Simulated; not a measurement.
# GaSb (F-43m): pressure against volume, fitted and tested on a withheld row

The database entry behind the starting cell differs from later determinations by our own check (about 0.4 % long), so it need not match the best structure at ambient conditions.

System: GaSb (F-43m), 1 Ga and 1 Sb in the cell. From the study “GaSb (F-43m): zone-centre modes under pressure”.

Method: DFT PBEsol, scalar-relativistic, plane waves, PAW; PAW set soft_1. Settings shared by all rows: cutoff 420 eV, 12×12×12 k-mesh, Gaussian occupations. Spin-orbit coupling is left out, which can matter for the heavy elements here. The PAW files were made for PBE; the program adapts parts of them to the functional of the run, but their partial waves stay those of PBE, an approximation that was not tested in this session. Only the zone centre was solved, so an instability at another wavevector cannot show here. The k mesh is shifted off Γ, so the gap on the mesh misses a band edge that lies there. The shift also lowers the symmetry that the program can use, which splits degenerate modes slightly; labels are left out.

Each row is one cell with its response, relaxed at fixed volume as far as symmetry leaves anything free; energies are extrapolated to zero smearing, and E0 is that at rest; shape and atoms are relaxed in each cell where symmetry leaves them free; all runs use 12×12×12 k points and Gaussian smearing of 0.015 eV.

Computed values, one withheld:

```
volume (Å³/atom)  pressure (GPa)
          25.681               ?
          26.252           5.256
          26.822           3.706
          27.393           2.326
          27.964           1.096
          28.249           0.532
          28.535           0.000
          29.105          -0.976
          29.676          -1.845
          30.247          -2.618
```

Q: Fit the rows given and predict the pressure at volume = 25.681 Å³/atom.

**Law.** The bulk modulus is B = −dP/d ln V, and it changes with volume, so the pressure is fitted as a parabola in u = ln(V/28.249). In symbols, P = c0 + c1 u + c2 u², with pressure in GPa.

**Fit.** Least squares on 9 rows gives c0 = 0.53123, c1 = -54.7573 and c2 = 129.6.

```
volume (Å³/atom)          u  computed      fit  computed − fit
          26.252  -0.073316     5.256   5.2424          0.0136
          26.822  -0.051836     3.706   3.7178         -0.0118
          27.393  -0.030771     2.326   2.3389         -0.0129
          27.964   -0.01014     1.096   1.0998         -0.0038
          28.249          0     0.532   0.5312          0.0008
          28.535   0.010073     0.000  -0.0072          0.0072
          29.105   0.029852    -0.976  -0.9879          0.0119
          29.676   0.049281    -1.845  -1.8525          0.0075
          30.247   0.068339    -2.618  -2.6056         -0.0124
```

At V = 28.249, where u = 0, the slope gives B = −dP/d ln V = 54.8 GPa. The fit crosses zero pressure at u = 0.00994, V = 28.53 Å³/atom.

**Prediction.** At volume = 25.681 Å³/atom, u = -0.095307, so the law predicts 6.9272 GPa. The computed value is 6.996 GPa, 0.0688 above the prediction (1.0 % of it). The row lies beyond the fitted rows, so this is an extrapolation. The miss is 6.9 times the rms residual of the fit, 0.0100.

Wall times in the study that this comes from, which may hold more runs than are used here (PBEsol, GaSb, 2 atoms, k-mesh 12×12×12, cutoff 420 eV), all on 4 threads of Intel Xeon at 2.60GHz (Ice Lake), shared host:

| run | runs | wall time |
| --- | --- | --- |
| cell relaxation | 11 | 6.7 to 13 s each |
| DFPT phonons | 10 | 26 to 30 s each |

[Logs are printed without paths, hosts, clocks, repeated set-up lines and the standing remarks that a program may print on its own settings, such as how far it seeks lower states.]

[Hosts, paths, dates, database ids (printed as entryN), source tags and the programs' standing remarks are cut or masked in the printed files.]
